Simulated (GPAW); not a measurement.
## Core-hole calculation of the Co K edge in Co2N (Pnnm)

Aim: the near-edge shape at the Co K edge of Co2N (Pnnm), and what the core hole does to it.

Calculated with GPAW 26.7.0; X-ray absorption from dipole matrix elements to empty bands, plane-wave PAW LDA.

## (1) The starting structure

It takes space group Pnnm (No. 58, orthorhombic). The conventional cell has a = 4.344 Å, b = 4.606 Å, c = 2.854 Å, α = 90.00°, β = 90.00°, γ = 90.00°. Co has 3 N at 1.88 to 1.94 Å nearest. Nearest to N lie 6 Co at 1.88 to 1.94 Å. Farther neighbours and most contacts between anions are not listed.

As a file:

```cif
data_structure
_symmetry_space_group_name_H-M 'Pnnm'
_symmetry_Int_Tables_number 58
_cell_length_a 4.3443
_cell_length_b 4.6056
_cell_length_c 2.8535
_cell_angle_alpha 90.000
_cell_angle_beta 90.000
_cell_angle_gamma 90.000
_cell_volume 57.09
loop_
_atom_site_label
_atom_site_type_symbol
_atom_site_symmetry_multiplicity
_atom_site_Wyckoff_symbol
_atom_site_fract_x
_atom_site_fract_y
_atom_site_fract_z
_atom_site_occupancy
Co1 Co 4 g 0.76100 0.17500 0.50000 1
N1 N 2 a 0.50000 0.50000 0.50000 1
```

## (2) Ground state of the crystal

A plain self-consistent run shows whether there is a gap and which moments survive; both decide the set-up of the core-hole run.

scf.py reads:

```python
import numpy as np
from ase import Atoms
from ase.parallel import parprint, paropen
from gpaw import GPAW, PW, FermiDirac, Mixer, MixerDif, setup_paths
from gpaw.test import gen
setup_paths.insert(0, '.')
gen('Co', name='nch1s', xcname='LDA', corehole=(1, 0, 0), write_xml=True)
from gpaw.mpi import world
world.barrier()

atoms = Atoms('Co4N2',
    cell=[[4.3443, 0, 0],
     [0, 4.6056, 0],
     [0, 0, 2.8535]],
    scaled_positions=[[0.761, 0.175, 0.5],
     [0.261, 0.325, 0],
     [0.239, 0.825, 0.5],
     [0.739, 0.675, 0],
     [0.5, 0.5, 0.5],
     [0, 0, 0]],
    magmoms=[3.0, -3.0, 3.0, -3.0, 0.0, 0.0],
    pbc=True)
atoms.calc = calc = GPAW(legacy_gpaw=True, mode=PW(500, force_complex_dtype=True), xc='LDA', setups={0: 'nch1s'},
    kpts={'size': (6, 6, 9), 'gamma': True}, occupations=FermiDirac(0.05),
    charge=0, mixer=MixerDif(0.05, 8, 50), maxiter=150,
    convergence={'density': 0.0001, 'eigenstates': 1e-6}, txt='scf.txt')
energy = atoms.get_potential_energy() + calc.get_reference_energy()
ef = calc.get_fermi_level()
out = dict(energy=energy, fermi=ef, forces=atoms.get_forces().tolist(), magmoms=atoms.get_magnetic_moments().tolist())
parprint(f'all-electron energy {energy:.4f} eV, Fermi level {ef:.4f} eV')
ev = np.array([[calc.get_eigenvalues(k, s) for k in range(len(calc.get_ibz_k_points()))] for s in range(calc.get_number_of_spins())])
out['homo'], out['lumo'], out['counts'] = ev[ev < ef].max(), ev[ev > ef].min(), sorted(set((ev < ef).sum((0, 2)).tolist()))
out['filled'] = (ev[:, 0] < ef).sum(1).tolist()
import json
with paropen('out.json', 'w') as f:
    json.dump(out, f)
```

On the command line:

```bash
$ OMP_NUM_THREADS=1 mpirun -n 4 gpaw python scf.py
```

Numbers of over 12 decimals in the logs are rounded to 6 here.

The log of the run:

```text
Input parameters:
  convergence: {density: 0.0001,
                eigenstates: 1e-06}
  kpts: {gamma: True,
         size: (6, 6, 9)}
  maxiter: 150
  mixer: {backend: pulay,
          beta: 0.05,
          method: difference,
          nmaxold: 8,
          weight: 50}
  mode: {ecut: 500.0,
         force_complex_dtype: True,
         name: pw}
  occupations: {fixmagmom: False,
                name: fermi-dirac,
                width: 0.05}
  setups: {0: nch1s}

Initialize ...

[... PAW data sets ...]

Reference energy: -154294.815707  # eV

Spin-polarized calculation.
Initial magnetic moment: 0.000000

[... convergence settings ...]
Symmetries present (total): 2
  [... symmetry matrices ...]

324 k-points: 6 x 6 x 9 Monkhorst-Pack grid + [1/12,1/12,0.000000]
100 k-points in the irreducible part of the Brillouin zone
       k-points in crystal coordinates                weights
   0:     0.00000000    0.00000000    0.00000000          1/324
   1:     0.00000000    0.00000000    0.11111111          2/324
   2:     0.00000000    0.00000000    0.22222222          2/324
   3:     0.00000000    0.00000000    0.33333333          2/324
   4:     0.00000000    0.00000000    0.44444444          2/324
   5:     0.00000000    0.16666667    0.00000000          2/324
   6:     0.00000000    0.16666667    0.11111111          4/324
   7:     0.00000000    0.16666667    0.22222222          4/324
   8:     0.00000000    0.16666667    0.33333333          4/324
   9:     0.00000000    0.16666667    0.44444444          4/324
          ...
  99:     0.50000000    0.50000000    0.44444444          2/324

Wave functions: Plane wave expansion
  Cutoff energy: 500.000 eV
  Number of coefficients (min, max): 1424, 1466
  Pulay-stress correction: 0.000000 eV/Ang^3 (de/decut=0.000000)
  Using FFTW library
  Wavefunction extrapolation:
    Improved wavefunction reuse through dual PAW basis

Occupation numbers: Fermi-Dirac:
  width: 0.0500  # eV

Eigensolver
   Davidson(niter=2)

Densities:
  Coarse grid: 24*24*15 grid
  Fine grid: 48*48*30 grid
  Total Charge: 0.000000

Density mixing:
  Method: difference
  Backend: pulay
  Linear mixing parameter: 0.05
  old densities: 8
  Width of damping distribution: 1.1
  Damping of long wavelength oscillations: 50

[... Hamiltonian set-up ...]
Number of atoms: 6
Number of atomic orbitals: 44
Number of bands in calculation: 32
Number of valence electrons: 46
Bands to converge: occupied

... initialized

Initializing position-dependent things.

Density initialized from atomic densities
Creating initial wave functions:
  32 bands from LCAO basis set

Positions:
   0 Co     3.306012    0.805980    1.426750    ( 0.0000,  0.0000,  3.0000)
   1 Co     1.133862    1.496820    0.000000    ( 0.0000,  0.0000, -3.0000)
   2 Co     1.038288    3.799620    1.426750    ( 0.0000,  0.0000,  3.0000)
   3 Co     3.210438    3.108780    0.000000    ( 0.0000,  0.0000, -3.0000)
   4 N      2.172150    2.302800    1.426750    ( 0.0000,  0.0000,  0.0000)
   5 N      0.000000    0.000000    0.000000    ( 0.0000,  0.0000,  0.0000)

Unit cell:
           periodic     x           y           z      points  spacing
  1. axis:    yes    4.344300    0.000000    0.000000    24     0.1810
  2. axis:    yes    0.000000    4.605600    0.000000    24     0.1919
  3. axis:    yes    0.000000    0.000000    2.853500    15     0.1902

  Lengths:   4.344300   4.605600   2.853500
  Angles:   90.000000  90.000000  90.000000

Effective grid spacing dv^(1/3) = 0.1877

iter:   1   -52.867947                   +0.0000
iter:   2   -53.985038   -0.58  -1.26    +0.0005
iter:   3   -54.605763   -1.18  -1.36    -0.0001
iter:   4   -54.921089   -1.79  -1.53    +0.0000
iter:   5   -54.881825   -0.89  -1.45    +0.0004
iter:   6   -54.813594   -1.86  -1.81    +0.0005
iter:   7   -54.759746   -2.24  -1.90    +0.0004
iter:   8   -54.739180   -2.27  -2.13    +0.0003
iter:   9   -54.740844c  -3.23  -2.59    +0.0003
iter:  10   -54.730438c  -3.31  -2.44    +0.0002
iter:  11   -54.730086c  -3.83  -2.95    +0.0002
iter:  12   -54.731584c  -3.42  -3.16    +0.0002
iter:  13   -54.730760c  -4.83  -2.82    +0.0002
iter:  14   -54.729941c  -3.83  -2.98    +0.0001
iter:  15   -54.729946c  -5.33  -4.13c   +0.0001
iter:  16   -54.729945c  -6.34c -4.19c   +0.0001

Converged after 16 iterations.

Dipole moment: (0.000011, -0.000003, -0.000000) |e|*Ang

Total magnetic moment: (0.000000, 0.000000, 0.000099)
Local magnetic moments:
   0 Co ( 0.000000,  0.000000,  0.000026)
   1 Co ( 0.000000,  0.000000,  0.000026)
   2 Co ( 0.000000,  0.000000,  0.000026)
   3 Co ( 0.000000,  0.000000,  0.000025)
   4 N  ( 0.000000,  0.000000,  0.000002)
   5 N  ( 0.000000,  0.000000, -0.000001)

Energy contributions relative to reference atoms: (reference = -154294.815707)

Kinetic:        +40.783145
Potential:      -34.667544
External:        +0.000000
XC:             -61.012608
Entropy (-ST):   -0.051528
Local:           +0.192826
SIC:             +0.000000
--------------------------
Free energy:    -54.755709
Extrapolated:   -54.729945

Spin contamination: 0.000014 electrons
Showing only first 2 kpts
                      Up                     Down
 Kpt  Band  Eigenvalues  Occupancy  Eigenvalues  Occupancy
  0    21     10.08720    0.97726     10.08723    0.97725
  0    22     10.28974    0.42798     10.28976    0.42788
  0    23     10.45785    0.02527     10.45787    0.02526
  0    24     10.71879    0.00014     10.71881    0.00014

  1    21     10.08730    0.97722     10.08733    0.97720
  1    22     10.51696    0.00789     10.51698    0.00788
  1    23     10.54153    0.00484     10.54156    0.00484
  1    24     10.80848    0.00002     10.80850    0.00002

Fermi level: 10.27523

No gap
No difference between direct/indirect transitions

Forces in eV/Ang:
  0 Co    0.39180   -0.07128    0.00000
  1 Co    0.39165    0.07141    0.00000
  2 Co   -0.39184    0.07129    0.00000
  3 Co   -0.39161   -0.07139    0.00000
  4 N    -0.00007   -0.00004    0.00000
  5 N     0.00008   -0.00004    0.00000
Scalar-relativistic atomic LDA calculation for Co (Cobalt, Z=27)
Core hole in 1s state (1s occupation: 2.0)
600 radial gridpoints.
|------------------------------------------------|
|------------------------------------------------|
[... the atom generator's iteration count ...]

Energy contributions:
-------------------------
Kinetic:    +1407.487514
XC:           -56.894172
Potential:  -2741.124007
-------------------------
Total:      -1390.530665

state      eigenvalue         ekin         rmax
-----------------------------------------------
1s^2.0 :  -278.329246   360.404936        0.037
2s^2.0 :   -32.958468    66.437405        0.214
2p^6.0 :   -28.277481    64.905163        0.172
3s^2.0 :    -3.742611    14.568668        0.669
3p^6.0 :    -2.407833    12.764863        0.678
3d^7.0 :    -0.310948     8.018762        0.664
4s^2.0 :    -0.208457     1.257002        2.302
4p^0.0 :    -0.050964     0.555593        3.214
-----------------------------------------------
(units: Bohr and Hartree)

Generating PAW setup
Kinetic energy of the core from tauc = 1359.856883
Cutoffs:
rc(s)=1.900
rc(p)=2.000
rc(d)=1.900
rc(vbar)=1.710
rc(comp)=1.900
rc(nct)=2.000

Kinetic energy of the core states: 1348.842173
Charge: 0.0
Core electrons: 18.0
Valence electrons: 9.0
Pseudo-core charge: 1.122927
Shape function alpha=2.770
Pseudo-electron charge 5.474171
state    eigenvalue         norm
--------------------------------
4s(2) :    -0.208457     0.996153
*s    :     0.791543
4p(0) :    -0.050964     0.994237
*p    :     0.949036
3d(7) :    -0.310948     0.336991
*d    :     0.689052
--------------------------------

Diagonalizing with gridspacing h=0.050

state   all-electron     PAW
-------------------------------
4s:      -0.208457    -0.208580
4p:      -0.050964    -0.050994
3d:      -0.310948    -0.311607
*f:                    0.071191
-------------------------------
all-electron energy -154349.5457 eV, Fermi level 10.2752 eV
```

Elapsed: 57 s, on 4 MPI ranks of Arm Neoverse V1, shared host; peak memory 0.28 GiB; 3.7 min of CPU time.

The mesh shows no gap, so the system is treated as a metal and the core electron is put at the Fermi level (neutral cell).

## (3) Spectrum without a core hole, Co atom 1

This cheap baseline ignores the attraction of the hole: it shows the absorber's empty states as they are in the ground state. The data set with a hole of occupation 0 only carries the core orbital.

The absorber has 1 N at 1.88 Å and 2 N at 1.94 Å (distorted trigonal planar, site symmetry m).

xas.py reads:

```python
import numpy as np
from ase import Atoms
from ase.parallel import parprint, paropen
from gpaw import GPAW, PW, FermiDirac, Mixer, MixerDif, setup_paths
from gpaw.test import gen
setup_paths.insert(0, '.')
gen('Co', name='nch1s', xcname='LDA', corehole=(1, 0, 0), write_xml=True)
from gpaw.mpi import world
world.barrier()

atoms = Atoms('Co4N2',
    cell=[[4.3443, 0, 0],
     [0, 4.6056, 0],
     [0, 0, 2.8535]],
    scaled_positions=[[0.761, 0.175, 0.5],
     [0.261, 0.325, 0],
     [0.239, 0.825, 0.5],
     [0.739, 0.675, 0],
     [0.5, 0.5, 0.5],
     [0, 0, 0]],
    magmoms=[3.0, -3.0, 3.0, -3.0, 0.0, 0.0],
    pbc=True)
atoms.calc = calc = GPAW(legacy_gpaw=True, mode=PW(500, force_complex_dtype=True), xc='LDA', setups={0: 'nch1s'},
    kpts={'size': (8, 8, 12), 'gamma': True}, occupations=FermiDirac(0.1),
    charge=0, mixer=MixerDif(0.05, 8, 50), maxiter=150,
    convergence={'density': 0.0001, 'eigenstates': 1e-6}, txt='scf.txt')
energy = atoms.get_potential_energy() + calc.get_reference_energy()
ef = calc.get_fermi_level()
out = dict(energy=energy, fermi=ef, forces=atoms.get_forces().tolist(), magmoms=atoms.get_magnetic_moments().tolist())
parprint(f'all-electron energy {energy:.4f} eV, Fermi level {ef:.4f} eV')
ev = np.array([[calc.get_eigenvalues(k, s) for k in range(len(calc.get_ibz_k_points()))] for s in range(calc.get_number_of_spins())])
out['homo'], out['lumo'], out['counts'] = ev[ev < ef].max(), ev[ev > ef].min(), sorted(set((ev < ef).sum((0, 2)).tolist()))
out['filled'] = (ev[:, 0] < ef).sum(1).tolist()

from ase.units import Ha
from gpaw.xas import dipole_matrix_elements
nb = int(calc.get_number_of_electrons() / 2) + 57
top = nb
nscf = calc.fixed_density(kpts={'size': (4, 4, 6), 'gamma': True},
    convergence={'eigenstates': 1.0}, txt='nscf.txt')
nscf.diagonalize_full_hamiltonian(nbands=nb)
cell = atoms.cell.array
ops = [cell.T @ U.T @ np.linalg.inv(cell.T) for U in nscf.wfs.kd.symmetry.op_scc]
E = np.arange(-25, 34, 0.1)
fwhm = np.interp(E, [4, 25], [1.33, 3.5])
Y, X, zero, highest = 0, 0, 1e9, 1e9
for spin in range(nscf.get_number_of_spins()):
    wfs = nscf.wfs
    mine = wfs.bd.get_slice()  # this rank's bands
    A = dipole_matrix_elements(wfs.setups[0])
    eps = np.zeros((wfs.kd.nibzkpts, nb))
    d = np.zeros((3, A.shape[1], wfs.kd.nibzkpts, nb), complex)
    for kpt in wfs.kpt_u:
        if kpt.s == spin and 0 in kpt.P_ani:
            eps[kpt.k, mine] = kpt.eps_n * Ha
            d[:, :, kpt.k, mine] = (kpt.weight * wfs.nspins / 2) ** 0.5 * np.inner(A, kpt.P_ani[0])
    world.sum(eps)
    world.sum(d)
    T = np.einsum('amkn,bmkn->abkn', d, d.conj()).real
    T = sum(np.einsum('ai,ijkn,bj->abkn', R, T, R) for R in ops) / len(ops)
    empty = eps > ef
    zero, highest = min(zero, eps[empty].min()), min(highest, eps[:, top - 1].min())
    lines = [(eps, T, empty)] if spin == 0 else lines + [(eps, T, empty)]
for eps, T, empty in lines:
    f = np.einsum('aakn->akn', T).reshape(3, -1)
    x = eps.ravel() - zero
    w = np.interp(x, E, fwhm) / 2.35482
    g = np.exp(-0.5 * ((E[:, None] - x) / w) ** 2) / (w * (2 * np.pi) ** 0.5)
    Y = Y + (f * empty.ravel()) @ g.T
    X = X + (f * ~empty.ravel()) @ g.T
out.update(E=E.round(2).tolist(), xas=Y.tolist(), xes=X.tolist(), zero=zero, valid=highest - zero, nk=len(eps), nb=nb)
for i in range(0, len(E), 10):
    parprint(f'{E[i]:7.2f}', *(f'{v:10.3e}' for v in Y[:, i]))
import json
with paropen('out.json', 'w') as f:
    json.dump(out, f)
```

On the command line:

```bash
$ OMP_NUM_THREADS=1 mpirun -n 4 gpaw python xas.py
```

The log of the run:

```text
Input parameters:
  convergence: {density: 0.0001,
                eigenstates: 1e-06}
  kpts: {gamma: True,
         size: (8, 8, 12)}
  maxiter: 150
  mixer: {backend: pulay,
          beta: 0.05,
          method: difference,
          nmaxold: 8,
          weight: 50}
  mode: {ecut: 500.0,
         force_complex_dtype: True,
         name: pw}
  occupations: {fixmagmom: False,
                name: fermi-dirac,
[...]
4s:      -0.208457    -0.208580
4p:      -0.050964    -0.050994
3d:      -0.310948    -0.311607
*f:                    0.071191
-------------------------------
all-electron energy -154349.5463 eV, Fermi level 10.2872 eV
 -25.00 3.591e-254 4.631e-254 3.482e-254
 -24.00 2.042e-244 2.647e-244 2.009e-244
 -23.00 7.410e-235 9.628e-235 7.396e-235
 -22.00 1.717e-225 2.230e-225 1.738e-225
[...]
32.00  1.031e-06  8.381e-07  9.340e-07
  33.00  7.408e-07  5.831e-07  6.513e-07
[key lines of the parts left out:]
Converged after 16 iterations.
Dipole moment: (0.000007, -0.000002, -0.000000) |e|*Ang
Free energy:    -54.827726
Fermi level: 10.28722
```

The job ended after 4.7 min (4 MPI ranks; peak memory 0.62 GiB).

The Co K spectrum, Co atom 1, no core hole (energy from the lowest empty level; intensity scaled to a mean of 1 over the first 20 eV; polarised curves are means over the symmetry-equivalent atoms):

```tsv
E (eV)	isotropic	ε ∥ x	ε ∥ y	ε ∥ z
-2.0	0.00	0.00	0.00	0.00
-1.5	0.00	0.00	0.00	0.00
-1.0	0.01	0.01	0.01	0.01
-0.5	0.05	0.05	0.05	0.06
0.0	0.14	0.13	0.14	0.16
0.5	0.26	0.23	0.26	0.31
1.0	0.35	0.29	0.33	0.41
1.5	0.31	0.26	0.28	0.37
2.0	0.19	0.17	0.17	0.23
2.5	0.14	0.16	0.14	0.11
3.0	0.19	0.26	0.22	0.08
3.5	0.32	0.44	0.37	0.15
4.0	0.47	0.62	0.54	0.26
4.5	0.52	0.64	0.60	0.32
5.0	0.41	0.48	0.47	0.28
5.5	0.29	0.32	0.33	0.21
6.0	0.29	0.32	0.32	0.24
6.5	0.43	0.44	0.44	0.40
7.0	0.59	0.55	0.58	0.64
7.5	0.71	0.61	0.66	0.87
8.0	0.77	0.62	0.69	1.01
8.5	0.76	0.59	0.66	1.02
9.0	0.71	0.58	0.64	0.91
9.5	0.71	0.63	0.69	0.82
10.0	0.78	0.70	0.81	0.81
10.5	0.86	0.77	0.96	0.84
11.0	0.92	0.85	1.09	0.82
11.5	0.97	0.95	1.18	0.77
12.0	1.03	1.09	1.23	0.76
12.5	1.12	1.26	1.24	0.87
13.0	1.25	1.40	1.22	1.13
13.5	1.39	1.51	1.18	1.48
14.0	1.51	1.58	1.13	1.83
14.5	1.60	1.64	1.09	2.07
15.0	1.67	1.72	1.10	2.18
15.5	1.72	1.81	1.16	2.20
16.0	1.79	1.91	1.27	2.18
16.5	1.85	2.00	1.41	2.14
17.0	1.91	2.06	1.59	2.09
17.5	1.97	2.09	1.78	2.03
18.0	2.01	2.09	1.97	1.96
18.5	2.04	2.06	2.14	1.92
19.0	2.06	2.01	2.27	1.89
19.5	2.06	1.92	2.38	1.87
20.0	2.03	1.82	2.43	1.84
20.5	1.96	1.70	2.42	1.77
21.0	1.85	1.57	2.32	1.66
21.5	1.70	1.44	2.14	1.51
22.0	1.53	1.33	1.91	1.35
22.5	1.36	1.23	1.67	1.19
23.0	1.22	1.15	1.45	1.06
23.5	1.12	1.09	1.29	0.98
24.0	1.05	1.04	1.18	0.94
24.5	1.02	1.01	1.12	0.94
25.0	1.02	1.00	1.11	0.97
25.5	1.06	1.01	1.14	1.02
26.0	1.13	1.07	1.21	1.11
26.5	1.26	1.20	1.34	1.26
27.0	1.48	1.42	1.54	1.49
27.5	1.80	1.75	1.82	1.84
28.0	2.24	2.20	2.20	2.31
28.5	2.73	2.72	2.62	2.84
29.0	3.19	3.21	3.02	3.35
29.5	3.52	3.58	3.29	3.69
30.0	3.61	3.71	3.35	3.78
30.5	3.45	3.59	3.18	3.58
31.0	3.08	3.27	2.82	3.16
31.5	2.62	2.83	2.37	2.65
32.0	2.16	2.38	1.93	2.16
```

Main maxima below 30 eV (height): 1.1 eV (0.35), 4.4 eV (0.52), 8.1 eV (0.78), 19.2 eV (2.06) and 29.9 eV (3.61). A K edge sees empty p states. The first eV above the zero hold little dipole weight, as the lowest empty bands are of d character; the main edge, of 4p character, rises through 0.6 near 7 eV above the zero.

The same matrix elements for filled bands give the Co K emission of Co atom 1 (ground-state approximation; energy from the lowest empty level, largest value 1):

```tsv
E (eV)	emission
-24.00	0.00
-23.25	0.00
-22.50	0.00
-21.75	0.00
-21.00	0.00
-20.25	0.00
-19.50	0.00
-18.75	0.00
-18.00	0.03
-17.25	0.18
-16.50	0.34
-15.75	0.17
-15.00	0.02
-14.25	0.00
-13.50	0.00
-12.75	0.00
-12.00	0.00
-11.25	0.00
-10.50	0.00
-9.75	0.00
-9.00	0.06
-8.25	0.27
-7.50	0.49
-6.75	0.85
-6.00	0.92
-5.25	0.32
-4.50	0.07
-3.75	0.22
-3.00	0.49
-2.25	0.44
-1.50	0.25
-0.75	0.17
0.00	0.09
0.75	0.02
1.50	0.00
2.25	0.00
3.00	0.00
```

Emission maxima: -16.6 eV (0.34), -6.4 eV (1.00) and -2.8 eV (0.52).

(Continued in part 2 of 3.)

[Banner, clock and machine lines of the logs are left out without a mark of their own.]

[Logs are printed without paths, hosts, clocks, repeated set-up lines and the standing remarks that a program may print on its own settings, such as how far it seeks lower states.]

[Hosts, paths, dates, database ids (printed as entryN), source tags and the programs' standing remarks are cut or masked in the printed files.]

[Lists of maxima count a maximum above −3 eV only where it reaches 4 % of the highest in the window and stands out from its surroundings by 2 % of it (1.5 % where it reaches 55 %); shoulders and weaker maxima are passed over, and of the rest the first, up to two pre-edge ones and the few strongest are named.]
